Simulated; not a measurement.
# Bands by layer and vacuum level of trilayer T-SnSe2, part 3 of 4

Wanted: the bands by layer, the work function or ionisation potential, and valence spectra of trilayer T-SnSe2. Spin–orbit coupling is left out of the bands unless a step names it.

DFT, PBEsol, plane-wave PAW, default files, scalar-relativistic.

So far, gap on the k-mesh (eV): step 2 (relaxation) 0.596.

### 3. Layer-resolved bands, DOS and potential (continued)

The intensity has structure finer than the step of the table below, so its rows give means over 2 eV, whole bins alone (the curve runs from -23.3 to 1.43 eV). Peaks (eV: height): Se K-beta valence -1.4: 100.0; Se K-beta valence, E along x -1.5: 95.3; Se K-beta valence, E along y -1.5: 95.3; Se K-beta valence, E along z -1.3: 109; Se L3-N1 -12.2: 99.7.

Shapes are the site's partial DOS without matrix elements, which overweights lines from ligand s bands. Table of intensity by emission energy less the core level's binding energy, zero at the valence-band maximum; means over each step; values in % of the unpolarised maximum:

```
emission energy less the core level's binding energy (eV)  Se K-beta valence  Se K-beta valence, E along x  Se K-beta valence, E along y  Se K-beta valence, E along z  Se L3-N1
                                                      -22               1.06                          1.04                          1.04                          1.10     0.821
                                                      -20               1.13                          1.11                          1.11                          1.17     0.869
                                                      -18               1.25                          1.22                          1.22                          1.32      1.40
                                                      -16               1.76                          1.69                          1.69                          1.92      3.86
                                                      -14               3.10                          2.86                          2.86                          3.59      28.7
                                                      -12               4.37                          4.17                          4.17                          4.77      69.4
                                                      -10               6.55                          6.70                          6.70                          6.26      8.62
                                                       -8               16.8                          17.7                          17.7                          14.9      5.20
                                                       -6               32.0                          31.6                          31.6                          32.8      7.28
                                                       -4               65.2                          65.5                          65.5                          64.5      4.16
                                                       -2               94.9                          91.8                          91.8                           101      3.42
                                                        0               65.5                          61.7                          61.7                          73.1      1.32
```

Sums over each group's atoms; left-over states aren't shared out by site. Site centres, by row:

```
       group  element  shell  occupied states  centre of occupied part (eV)  centre up to the window's top (eV)
     layer 1       Se     4s            1.838                        -11.49                              -10.67
     layer 1       Se     4p            4.407                        -2.482                              -1.519
     layer 2       Sn     5s            1.318                         -7.76                               -4.73
     layer 2       Sn     5p            2.079                        -5.436                             -0.8847
     layer 2       Sn     4d            9.998                        -21.27                              -21.26
     layer 3       Se     4s            1.842                        -11.51                              -10.66
     layer 3       Se     4p            4.393                        -2.683                              -1.763
      middle       Sn     5s            1.329                         -7.72                               -4.77
      middle       Sn     5p            2.091                        -5.442                             -0.7686
      middle       Sn     4d            9.998                        -21.27                              -21.27
other layers       Se     4s            7.361                        -11.52                              -10.69
other layers       Se     4p            17.57                         -2.65                              -1.687
other layers       Sn     5s            1.318                         -7.76                               -4.73
other layers       Sn     5p            2.079                        -5.436                             -0.8847
other layers       Sn     4d            9.998                        -21.27                              -21.26
```

Shapes are the site's partial DOS without matrix elements, which overweights lines from ligand s bands. Emission peaks, by row:

```
                        line  energy (eV)  height (%)
           Se K-beta valence       -1.396         100
Se K-beta valence, E along x       -1.446       95.32
Se K-beta valence, E along y       -1.446       95.32
Se K-beta valence, E along z       -1.296       109.5
                    Se L3-N1        -12.2         100
                    Se L3-N1       -6.596       9.805
```

The spectra weight each projected shell by its atomic cross section (Dirac–Hartree–Slater) and angular factor, for unpolarised light with the analyser at 54.7° from the beam. Broadening, on top of any smearing of the DOS itself: a Gaussian of 0.35 eV and a Lorentzian of 0.2 eV plus 0 times the binding energy (full widths), Fermi edge at 77 K. Each atom is damped by exp[−depth/(λ cos θ)], θ = 60° from the normal, λ from the universal curve. Curves are cut 10 eV under the photon energy, above any shell that the free atom's threshold puts out of reach, or at the lower edge of the window: 11 eV at 21.2 eV, 23.3 eV at 60 eV, 23.3 eV at 1486.7 eV and 23.3 eV at 5950 eV. Dipole terms alone, which is rough above 3 keV; no background, satellites or final-state effects.

How the area divides among the shells (%):

```
shell  21.2 eV  60 eV  1486.7 eV  5950 eV
Se 4s      0.0    1.0        8.3     24.1
Se 4p     94.8    1.2       12.7     16.3
Sn 5s      0.1    0.2        1.7      5.9
Sn 5p      5.2    0.1        1.6      3.6
Sn 4d      0.0   97.4       75.7     50.0
```

Regions along c: top from 20.1 to 26.4 Å, middle from 12.8 to 17.5 Å.

States with weight above 0.08 nearest the zero at K of the zone, within the window kept, -7.6 to 5.2 eV (levels that the program groups as degenerate share a row):

```
E (eV)  weight, total  weight, top  weight, middle
 -4.10           1.00         0.11            0.53
 -3.79           2.00         0.48            0.73
 -3.75           1.00         0.28            0.01
 -3.46           1.00         0.17            0.40
 -2.00           2.00         0.38            0.72
 -1.20           2.00         0.56            0.12
 -0.48           2.00         0.31            0.80
  0.74           1.00         0.14            0.42
  1.47           1.00         0.30            0.03
  2.19           1.00         0.18            0.42
```

States with weight above 0.08 nearest the zero at Γ of the zone, within the window kept, -7.6 to 5.2 eV (levels that the program groups as degenerate share a row):

```
E (eV)  weight, total  weight, top  weight, middle
 -1.47           1.00         0.28            0.10
 -1.03           2.00         0.09            1.29
 -0.92           2.00         0.33            0.29
 -0.79           2.00         0.48            0.52
 -0.60           2.00         0.52            0.87
 -0.48           1.00         0.21            0.31
 -0.42           2.00         0.59            0.11
 -0.33           2.00         0.31            0.73
  0.93           1.00         0.22            0.31
  1.64           1.00         0.28            0.16
```

States with weight above 0.08 nearest the zero at M of the zone, within the window kept, -7.6 to 5.2 eV (levels that the program groups as degenerate share a row):

```
E (eV)  weight, total  weight, top  weight, middle
 -2.26           1.00         0.23            0.33
 -1.76           1.00         0.15            0.38
 -1.10           1.00         0.15            0.49
 -1.09           1.00         0.29            0.06
 -1.04           1.00         0.21            0.32
 -0.71           1.00         0.27            0.02
 -0.41           1.00         0.14            0.42
  0.52           1.00         0.31            0.07
  0.55           1.00         0.18            0.41
  1.03           1.00         0.18            0.45
```

The largest force component on a free atom is 0.084 eV/Å. The relaxation held a dispersion term that this run leaves out, so the two needn't agree; the term doesn't enter the levels.

### 4. Field of 0.05 V/Å

A field of 0.05 V/Å is put across the sheets, as a gate would, with the atoms held; the dipole correction keeps the images out.

Input file input.yaml:

```yaml
crystal:
  lattice:
    - [3.8110000001, 0.0, 0.0]
    - [-1.9055000001, 3.3004228139, 0.0]
    - [0.0, 0.0, 30.327728]
  atoms:
    - { symbol: Se, position: [0.3333333333, 0.6666666667, 0.7400538887] }
    - { symbol: Sn, position: [0.0, 0.0, 0.6880900811] }
    - { symbol: Se, position: [0.6666666667, 0.3333333333, 0.635964668] }
    - { symbol: Se, position: [0.3333333333, 0.6666666667, 0.5519914999] }
    - { symbol: Sn, position: [0.0, 0.0, 0.5] }
    - { symbol: Se, position: [0.6666666667, 0.3333333333, 0.4480085001] }
    - { symbol: Se, position: [0.3333333333, 0.6666666667, 0.364035332] }
    - { symbol: Sn, position: [0.0, 0.0, 0.3119099189] }
    - { symbol: Se, position: [0.6666666667, 0.3333333333, 0.2599461113] }
kpoints:
  mp_grid: { grid: [12, 12, 1] }
  band_path:
    path:
      - [0.3333333333333, 0.3333333333333, 0.0]
      - [0.0, 0.0, 0.0]
      - [0.5, 0.0, 0.0]
      - [0.3333333333333, 0.3333333333333, 0.0]
    npoints: 16
scf:
  occupations: { method: fermi_dirac, width: 0.02 }
  n_extra_bands: 13
hamiltonian:
  xc: pbesol
  pseudopotentials: { kind: paw }
output:
  forces: true
  write_potential: true
  volumetric_format: []
  fatbands: true
efield:
  axis: 3
  dipole_correction: true
  amplitude: 0.05
```

On the command line:

```
$ dft run input.yaml --threads 4 --pin off --max-ram 11264MiB --backend cpu --events-out ev --progress --plain --runs-dir out
```

Numbers of over 12 decimals in the logs are rounded to 6 here.

What it wrote:

```text
[...]
Crystal: 9 atoms, lattice volume = 381.459 Å³
Basis set: ecut = 420 eV, 7481 PW (Γ), exchange–correlation on 54×54×432 points (8 copies of the dense FFT grid, shifted against one another)
Bands: 82, of which v1, the nominal top of the filled ones, is band 69 counted from 1 (68 counted from 0)
Symmetry: 6 space group operations
k-points: 19 of 144 (time reversal used)
[...]
SCF iter   1: F=—  HF=-50398.289863 eV  |F-HF|=—  |Δ(HF+E_count)|=         —  Δρ=2.29e-2  dr2=2.58e0  ethr=1.86e-3  p=0.058 e·Å  D=2.76e-2 V/Å  ΔV_dip=-0.84 eV  dr2_dipole=3.28e-4  V_vac-E_F(+/−)=6.26/5.76 eV  ⟨swp⟩=1.7  Hψ=8171  notcnv=0
efield: sawtooth ramp at fractional position 0.9500 (placed from the atoms, in the widest stretch of the axis that holds none; the zero of the levels goes with the place), width 0.1000; the density the first Hamiltonian is built on has a dipole p = 0.058 e·Å; the dipole correction subtracts the counter field D = 2.76e-2 V/Å, which shifts the + side's vacuum level by -0.84 eV against the − side's; the planar-averaged density in the ramp window peaks in size at 7.3e-6 e/Å³
[...]
SCF iter   2: F=—  HF=-50397.590507 eV  |F-HF|=—  |Δ(HF+E_count)|=   6.99e-1  Δρ=1.07e-2  dr2=3.52e-1  ethr=1.86e-3  p=0.049 e·Å  D=2.34e-2 V/Å  ΔV_dip=-0.71 eV  dr2_dipole=2.82e-3  V_vac-E_F(+/−)=6.13/5.51 eV  ⟨swp⟩=3.4  Hψ=2349  notcnv=0  defer=1
[...]
SCF iter  13: F=-50397.542683 eV  HF=-50397.542683 eV  |F-HF|=1.64e-8  |Δ(HF+E_count)|=   4.16e-8  Δρ=1.74e-6  dr2=2.48e-8  ethr=7.25e-11  p=0.056 e·Å  D=2.65e-2 V/Å  ΔV_dip=-0.80 eV  dr2_dipole=1.03e-8  V_vac-E_F(+/−)=5.72/5.19 eV  ⟨swp⟩=15.2  Hψ=12072  notcnv=0
SCF 1 converged in 13 iterations: F = -50397.542683 eV  dr2 = 2.48e-8
[...]
efield: sawtooth ramp at fractional position 0.9500 (kept from the solve that this one continues, or follows in the run), width 0.1000; the density the first Hamiltonian is built on has a dipole p = 0.056 e·Å; the dipole correction subtracts the counter field D = 2.65e-2 V/Å, which shifts the + side's vacuum level by -0.80 eV against the − side's; the planar-averaged density in the ramp window peaks in size at 6.0e-6 e/Å³
SCF converged after 13 iterations
Free energy (F): -50397.542683 eV
[...]
Internal energy: -50397.542683 eV  (E = F + TS)
E sigma→0 (E₀):  -50397.542683 eV
Entropy (-TS):   -0.000000 eV (-0.000 meV/atom)
Fermi energy:    3.006496 eV
Dipole field:    D = 0.026370 V/Å  (p = 0.055590 e·Å, saw-weighted, corrected)
Work function:   not extracted (applied field tilts the vacuum); planar V_es + V_field profile in the machine report
Levels:          The Fermi level and band energies are counted from a zero that moves with the ramp; work functions are not
[...]
--- Forces (eV/Å), atoms counted from 1 ---
  atom   1  Se     0.00000000     0.00000000     0.07499041
  atom   2  Sn     0.00000000    -0.00000000     0.09543118
  atom   3  Se    -0.00000000    -0.00000000     0.00956730
  atom   4  Se     0.00000000     0.00000000     0.01675963
  atom   5  Sn     0.00000000     0.00000000     0.00852372
  atom   6  Se    -0.00000000    -0.00000000    -0.02486762
  atom   7  Se     0.00000000     0.00000000    -0.01990921
  atom   8  Sn    -0.00000000     0.00000000    -0.07280620
  atom   9  Se    -0.00000000    -0.00000000    -0.08765452
  max |Σ_I F_I| component: 3.47e-5 eV/Å
--- Band table (eV; the first three rows and the last of 19) ---
  k-point 0: bands = [... 65 lower, 2.3305, 2.3305, 2.4242, 2.4242, 3.6773, 4.3935, 5.0169, 5.4304, ... 9 higher]
  k-point 1: bands = [... 65 lower, 2.1821, 2.3943, 2.5099, 2.5693, 4.2752, 4.6680, 4.9817, 5.8354, ... 9 higher]
  k-point 2: bands = [... 65 lower, 2.1190, 2.3942, 2.5653, 2.6719, 4.3422, 4.6972, 4.9985, 6.1636, ... 9 higher]
  k-point 18: bands = [... 65 lower, 1.5517, 1.5547, 2.2701, 2.2753, 3.4896, 4.2219, 4.9455, 7.1178, ... 9 higher]
```

It took 1.7 min on 4 threads of Intel Xeon at 2.50GHz (Skylake/Cascade Lake), shared host; peak memory 1.6 GiB; 6.7 min of CPU time.

This step gave:

```
free energy                         : -50397.5427 eV
Fermi energy                        : 3.006 eV
symmetry operations                 : 6
gap on the k-mesh                   : 0.5093 eV
gap on the path                     : 0.4768 eV
least direct gap on the path        : 0.8899 eV
valence top on path                 : 0.0204 eV
dipole of the cell along the normal : 0.056 e*A
```

Electronic bands along the path, in eV, zero at the valence-band maximum; v1 is the highest filled band, c1 the lowest empty one:

```
  point     v4     v3     v2     v1    c1    c2    c3    c4
      K  -1.20  -1.20  -0.48  -0.48  0.74  1.47  2.19  4.37
halfway  -1.27  -0.96  -0.32  -0.20  1.76  1.86  1.89  4.23
      Γ  -0.42  -0.42  -0.33  -0.33  0.92  1.64  2.26  2.68
halfway  -0.79  -0.46  -0.25  -0.23  1.04  1.55  1.94  3.65
      M  -1.09  -1.04  -0.71  -0.41  0.52  0.55  1.03  3.48
halfway  -1.35  -1.08  -0.74  -0.49  1.13  1.36  1.48  4.25
      K  -1.20  -1.20  -0.48  -0.48  0.74  1.47  2.19  4.37
```

Side by side:

```
              quantity  this run  base run  difference
  gap on the path (eV)    0.4768     0.477     -2.0e-4
gap on the k-mesh (eV)   0.50927   0.51005     -7.8e-4
```

On this path the gap is indirect, 0.48 eV, with the valence top between K and Γ and the conduction bottom between Γ and M. The least direct gap is 0.89 eV.

### 5. Field of 0.1 V/Å

A field of 0.1 V/Å is put across the sheets, as a gate would, with the atoms held; the dipole correction keeps the images out.

Changes to input.yaml since step 4:

```diff
@@ -38,2 +38,2 @@
   dipole_correction: true
-  amplitude: 0.05
+  amplitude: 0.1
```

What it wrote:

```text
[...]
Crystal: 9 atoms, lattice volume = 381.459 Å³
Basis set: ecut = 420 eV, 7481 PW (Γ), exchange–correlation on 54×54×432 points (8 copies of the dense FFT grid, shifted against one another)
Bands: 82, of which v1, the nominal top of the filled ones, is band 69 counted from 1 (68 counted from 0)
Symmetry: 6 space group operations
k-points: 19 of 144 (time reversal used)
[...]
SCF iter  13: F=-50397.546867 eV  HF=-50397.546867 eV  |F-HF|=9.60e-9  |Δ(HF+E_count)|=   2.61e-8  Δρ=1.17e-6  dr2=1.29e-8  ethr=7.25e-11  p=0.112 e·Å  D=5.29e-2 V/Å  ΔV_dip=-1.61 eV  dr2_dipole=5.11e-9  V_vac-E_F(+/−)=5.97/4.91 eV  ⟨swp⟩=16.0  Hψ=11909  notcnv=0
SCF 1 converged in 13 iterations: F = -50397.546867 eV  dr2 = 1.29e-8
[...]
SCF converged after 13 iterations
Free energy (F): -50397.546867 eV
[...]
Internal energy: -50397.546867 eV  (E = F + TS)
E sigma→0 (E₀):  -50397.546867 eV
Entropy (-TS):   -0.000000 eV (-0.000 meV/atom)
Fermi energy:    3.004869 eV
Dipole field:    D = 0.052992 V/Å  (p = 0.111711 e·Å, saw-weighted, corrected)
Work function:   not extracted (applied field tilts the vacuum); planar V_es + V_field profile in the machine report
[...]
--- Forces (eV/Å), atoms counted from 1 ---
  atom   1  Se     0.00000000     0.00000000     0.06883933
  atom   2  Sn     0.00000000    -0.00000000     0.10691465
  atom   3  Se    -0.00000000    -0.00000000     0.00415333
  atom   4  Se     0.00000000     0.00000000     0.01281950
  atom   5  Sn     0.00000000     0.00000000     0.01712197
  atom   6  Se    -0.00000000    -0.00000000    -0.02912146
  atom   7  Se     0.00000000     0.00000000    -0.02496363
  atom   8  Sn    -0.00000000     0.00000000    -0.06144561
  atom   9  Se    -0.00000000    -0.00000000    -0.09431160
  max |Σ_I F_I| component: 6.48e-6 eV/Å
--- Band table (eV; the first three rows and the last of 19) ---
  k-point 0: bands = [... 65 lower, 2.3272, 2.3272, 2.4291, 2.4291, 3.6764, 4.3933, 5.0167, 5.4291, ... 9 higher]
  k-point 1: bands = [... 65 lower, 2.1805, 2.3915, 2.5139, 2.5695, 4.2736, 4.6679, 4.9826, 5.8317, ... 9 higher]
  k-point 2: bands = [... 65 lower, 2.1176, 2.3925, 2.5679, 2.6721, 4.3409, 4.6965, 4.9998, 6.1608, ... 9 higher]
  k-point 18: bands = [... 65 lower, 1.5499, 1.5559, 2.2679, 2.2784, 3.4888, 4.2215, 4.9460, 7.1128, ... 9 higher]
```

It took 99 s on 4 threads; peak memory 1.6 GiB.

Numbers from this step:

```
free energy                         : -50397.5469 eV
Fermi energy                        : 3.005 eV
gap on the k-mesh                   : 0.5055 eV
gap on the path                     : 0.4739 eV
least direct gap on the path        : 0.886 eV
dipole of the cell along the normal : 0.112 e*A
```

Electronic bands along the path, in eV, zero at the valence-band maximum; v1 is the highest filled band, c1 the lowest empty one:

```
  point     v4     v3     v2     v1    c1    c2    c3    c4
      K  -1.20  -1.20  -0.49  -0.47  0.73  1.47  2.19  4.36
halfway  -1.27  -0.96  -0.32  -0.20  1.76  1.84  1.91  4.23
      Γ  -0.43  -0.43  -0.32  -0.32  0.92  1.64  2.26  2.68
halfway  -0.79  -0.46  -0.25  -0.23  1.04  1.55  1.94  3.65
      M  -1.10  -1.03  -0.71  -0.41  0.51  0.56  1.03  3.48
halfway  -1.35  -1.08  -0.74  -0.49  1.13  1.36  1.48  4.25
      K  -1.20  -1.20  -0.49  -0.47  0.73  1.47  2.19  4.36
```

Side by side:

```
              quantity  this run  base run  difference
  gap on the path (eV)    0.4739     0.477    -0.00310
gap on the k-mesh (eV)   0.50552   0.51005    -0.00453
```

For the gap on the k-mesh, step 4 gave 0.509 eV; this run, with field along the normal (V/Å) 0.1, gives 0.506 eV.

(Continued in part 4 of 4.)

[Logs are printed without paths, hosts, clocks, repeated set-up lines and the standing remarks that a program may print on its own settings, such as how far it seeks lower states.]

[Hosts, paths, dates, database ids (printed as entryN), source tags and the programs' standing remarks are cut or masked in the printed files.]

[Maps of the electrostatic potential energy from the program leave out the sawtooth potential of an applied field or a dipole correction, so their vacuum need not be flat; work functions include it.]
